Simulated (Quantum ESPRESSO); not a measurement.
**Easy axis of MnCl2 (Scacchite) with Quantum ESPRESSO**

Which axis do the moments of MnCl2 (Scacchite) prefer, and by how much?

Calculated with Quantum ESPRESSO 7.5; PBE; plane waves with PseudoDojo 0.4.1 SR PBE standard potentials, then spin–orbit coupling on the fully relativistic files of the same set.

Most raw output is cut from this account.

The database entry behind the starting cell has ideal inner coordinates that were not refined, so it need not match the best structure at ambient conditions.

**1. The starting structure**

Symmetry: R-3m, No. 166, trigonal system. The conventional cell has a = 3.686 Å, b = 3.686 Å, c = 17.470 Å, α = 90.00°, β = 90.00°, γ = 120.00°. Nearest to Mn lie 6 Cl at 2.58 Å. Nearest to Cl lie 3 Mn at 2.58 Å. Farther neighbours and most contacts between anions are not listed.

The cell comes from the Crystallography Open Database.

**2. Collinear run on scalar-relativistic files**

File pw.in:

```
&CONTROL
  calculation = 'scf'
  prefix = 'pwscf'
  outdir = './tmp'
  pseudo_dir = './pseudo'
  disk_io = 'low'
/
&SYSTEM
  ibrav = 0
  celldm(1) = 8
  nat = 3
  ntyp = 2
  ecutwfc = 72
  nbnd = 24
  occupations = 'smearing'
  smearing = 'fd'
  degauss = 0.00367493
  nspin = 2
  starting_magnetization(1) = 0.3
  starting_magnetization(2) = 0
/
&ELECTRONS
  conv_thr = 6d-11
  electron_maxstep = 150
  mixing_beta = 0.3
/
ATOMIC_SPECIES
Mn     54.9380 Mn.upf
Cl     35.4500 Cl.upf
CELL_PARAMETERS alat
   0.4353456559607    0.2513469316555    1.3755631415426
  -0.4353456559607    0.2513469316555    1.3755631415426
   0.0000000000000   -0.5026938633111    1.3755631415426
ATOMIC_POSITIONS crystal
Mn      0.0000000000    0.0000000000    0.0000000000
Cl      0.2500000000    0.2500000000    0.2500000000
Cl      0.7500000000    0.7500000000    0.7500000000
K_POINTS automatic
8 8 8 0 0 0
```

On the command line:

```console
OMP_NUM_THREADS=1 mpirun -n 4 pw.x -nk 4 -in pw.in > pw.out
```

The job ended after 2.3 min (4 MPI ranks of Arm Neoverse V1, shared host; peak memory 0.78 GiB).

Spin moment in the atom's sphere by atom:

| atom | spin moment in the atom's sphere (μB) |
| --- | --- |
| Mn1 | 4.42 |
| Cl2 | 0.11 |
| Cl3 | 0.11 |

This step gave:

- smearing term TS: 8.13e-10 eV
- magnetization: 5 μB
- absolute magnetization: 5 μB
- final state: ferromagnetic

**3. One pass along [001] on 10×10×10**

Each pass runs in a folder of its own that holds a copy of a collinear save from that input. The collinear spin density is turned to the axis, and its potential is diagonalised once with spin–orbit coupling on fully relativistic PseudoDojo files; the sums over occupied states, with the smearing term, are then compared.

File pass.in:

```
&CONTROL
  calculation = 'nscf'
  prefix = 'pwscf'
  outdir = './tmp'
  pseudo_dir = './pseudo_fr'
  disk_io = 'nowf'
/
&SYSTEM
  ibrav = 0
  celldm(1) = 8
  nat = 3
  ntyp = 2
  ecutwfc = 72
  nbnd = 44
  occupations = 'smearing'
  smearing = 'fd'
  degauss = 0.00367493
  noncolin = .true.
  lspinorb = .true.
  lforcet = .true.
  starting_magnetization(1) = 0.3
  angle1(1) = 0
  angle2(1) = 180
  starting_magnetization(2) = 0
  angle1(2) = 0
  angle2(2) = 180
/
&ELECTRONS
  conv_thr = 6d-11
  electron_maxstep = 150
  mixing_beta = 0.3
  startingpot = 'file'
  startingwfc = 'random'
  diago_thr_init = 1d-09
  diago_full_acc = .true.
/
ATOMIC_SPECIES
Mn     54.9380 Mn.upf
Cl     35.4500 Cl.upf
CELL_PARAMETERS alat
   0.4353456559607    0.2513469316555    1.3755631415426
  -0.4353456559607    0.2513469316555    1.3755631415426
   0.0000000000000   -0.5026938633111    1.3755631415426
ATOMIC_POSITIONS crystal
Mn      0.0000000000    0.0000000000    0.0000000000
Cl      0.2500000000    0.2500000000    0.2500000000
Cl      0.7500000000    0.7500000000    0.7500000000
K_POINTS automatic
10 10 10 0 0 0
```

On the command line:

```console
OMP_NUM_THREADS=1 mpirun -n 4 pw.x -nk 4 -in pass.in > pass.out
```

Elapsed: 8.3 min, on 4 MPI ranks; peak memory 0.51 GiB.

**4. One pass along [100] on 10×10×10**

Edit pass.in of step 3 so:

```diff
@@ -21,7 +21,7 @@
   starting_magnetization(1) = 0.3
-  angle1(1) = 0
-  angle2(1) = 180
+  angle1(1) = 90
+  angle2(1) = 0
   starting_magnetization(2) = 0
-  angle1(2) = 0
-  angle2(2) = 180
+  angle1(2) = 90
+  angle2(2) = 0
 /
```

It took 20 min on 4 MPI ranks; peak memory 0.51 GiB; 80 min of CPU time.

**5. The smearing term**

The sum of energies times occupations is what pw.x prints as eband (for fewer than 100 k points). With Fermi–Dirac smearing the quantity to compare holds −TS as well, computed here from the energies and weights in the run's XML file (meV a cell, from the first axis, mesh 10×10×10):

| axis | plain sum | −TS | free energy |
| --- | --- | --- | --- |
| [001] | 0.0000 | 0.0000 | 0.0000 |
| [100] | 0.0168 | 0.0000 | 0.0168 |

**6. Spin–orbit coupling, moments along [001]**

Fully relativistic PseudoDojo files and two-component spinors; the moments start along the axis and are free to turn.

File pw.in:

```
&CONTROL
  calculation = 'scf'
  prefix = 'pwscf'
  outdir = './tmp'
  pseudo_dir = './pseudo_fr'
  disk_io = 'nowf'
/
&SYSTEM
  ibrav = 0
  nat = 3
  ntyp = 2
  ecutwfc = 72
  nbnd = 44
  occupations = 'smearing'
  smearing = 'fd'
  degauss = 0.00367493
  noncolin = .true.
  lspinorb = .true.
  starting_magnetization(1) = 0.3
  angle1(1) = 0
  angle2(1) = 180
  starting_magnetization(2) = 0
/
&ELECTRONS
  conv_thr = 6d-11
  electron_maxstep = 150
  mixing_beta = 0.3
/
ATOMIC_SPECIES
Mn     54.9380 Mn.upf
Cl     35.4500 Cl.upf
CELL_PARAMETERS angstrom
   1.8430000000    1.0640565461    5.8233333333
  -1.8430000000    1.0640565461    5.8233333333
   0.0000000000   -2.1281130922    5.8233333333
ATOMIC_POSITIONS crystal
Mn      0.0000000000    0.0000000000    0.0000000000
Cl      0.2500000000    0.2500000000    0.2500000000
Cl      0.7500000000    0.7500000000    0.7500000000
K_POINTS automatic
8 8 8 0 0 0
HUBBARD {ortho-atomic}
U Mn-3d 0.0001
```

On the command line:

```console
OMP_NUM_THREADS=1 mpirun -n 4 pw.x -nk 4 -in pw.in > pw.out
```

The job ended after 5.1 min (4 MPI ranks; peak memory 1.3 GiB; 21 min of CPU time).

Spin moment in the atom's sphere by atom:

| atom | x (μB) | y (μB) | z (μB) | size |
| --- | --- | --- | --- | --- |
| Mn1 | 0.00 | 0.00 | 4.42 | 4.42 |
| Cl2 | 0.00 | 0.00 | 0.11 | 0.11 |
| Cl3 | 0.00 | 0.00 | 0.11 | 0.11 |

Numbers from this step:

* smearing term TS: 8.30e-10 eV
* magnetization: 0, 0, 4.999 μB
* absolute magnetization: 4.999 μB
* final state: ferromagnetic

Orbital moments, from the spinor occupation matrices of the projected shells that the run saves (a U of 0.0001 eV is typed only to have them written):

| atom | spin moment along the axis, in the sphere (μB) | orbital moment along the axis, projected shell (μB) |
| --- | --- | --- |
| Mn1 | 4.421 | 0.007 |

**7. Spin–orbit coupling, moments along [100]**

Edit pw.in of step 6 so:

```diff
@@ -19,4 +19,4 @@
   starting_magnetization(1) = 0.3
-  angle1(1) = 0
-  angle2(1) = 180
+  angle1(1) = 90
+  angle2(1) = 0
   starting_magnetization(2) = 0
```

It took 14 min on 4 MPI ranks; peak memory 2.1 GiB; 54 min of CPU time.

Spin moment in the atom's sphere by atom:

| atom | x (μB) | y (μB) | z (μB) | size |
| --- | --- | --- | --- | --- |
| Mn1 | 4.42 | 0.00 | 0.00 | 4.42 |
| Cl2 | 0.11 | 0.00 | 0.00 | 0.11 |
| Cl3 | 0.11 | 0.00 | 0.00 | 0.11 |

This step gave:

```
smearing term TS       : 8.29e-10 eV
magnetization          : 4.999, 0, 0 μB
absolute magnetization : 4.999 μB
final state            : ferromagnetic
```

Orbital moments, from the spinor occupation matrices of the projected shells that the run saves:

| atom | spin moment along the axis, in the sphere (μB) | orbital moment along the axis, projected shell (μB) |
| --- | --- | --- |
| Mn1 | 4.421 | 0.006 |

**8. The axes together**

A pass yields neither state nor moment: for the force theorem these columns are the collinear run's. Anisotropy, by row:

| way | mesh | axis | state | energy less the first axis' (meV a primitive cell) | largest spin moment (μB) | CPU time (s) |
| --- | --- | --- | --- | --- | --- | --- |
| force theorem | 10x10x10 | [001] | ferromagnetic | 0 | 4.422 | 1994 |
| force theorem | 10x10x10 | [100] | ferromagnetic | 0.01676 | 4.422 | 4817 |
| self-consistent | 8x8x8 | [001] | ferromagnetic | 0 | 4.421 | 1231 |
| self-consistent | 8x8x8 | [100] | ferromagnetic | 0.01588 | 4.421 | 3243 |

**9. Results**

```
state                                            : ferromagnetic
largest spin moment                              : 4.42 μB
easy axis of those tried                         : not resolved
energy along [100] less [001] (self-consistent)  : 0.0159 meV a primitive cell, 0.037 MJ/m³
orbital moment of Mn1 along its spin, axis [001] : 0.00658 μB
```

In words: On 10×10×10 the smearing term changes the differences by under a twentieth of the largest. The orbital moment of the largest spin is almost quenched. Differences this small usually change with the mesh, so the easy axis is taken as not resolved. One mesh cannot show that the size is converged. Self-consistent runs on 8×8×8 give 0.016 meV in 75 min of CPU time; the passes of the force theorem on 10×10×10 give 0.017 meV in 1.9 h. Shape anisotropy is not included. The moments were started parallel in the primitive cell; if the crystal orders otherwise, its anisotropy is another. No Hubbard term acts here. In such compounds local and semilocal functionals without one often delocalise the d electrons, and can shrink or lose moments and miss the size, sign and order of the couplings. The cutoff lies under the 96 Ry that these files are usually run at.

[Logs and program files are shortened in this print: banners, set-up blocks, solver, clock and traceback lines can be left out without a mark of their own.]

[Logs are printed without paths, hosts, clocks, repeated set-up lines and the standing remarks that a program may print on its own settings, such as how far it seeks lower states.]

[Hosts, paths, dates, database ids (printed as entryN), source tags and the programs' standing remarks are cut or masked in the printed files.]

[Where a cell is said to come from a database of computed structures, the database is the Materials Project.]
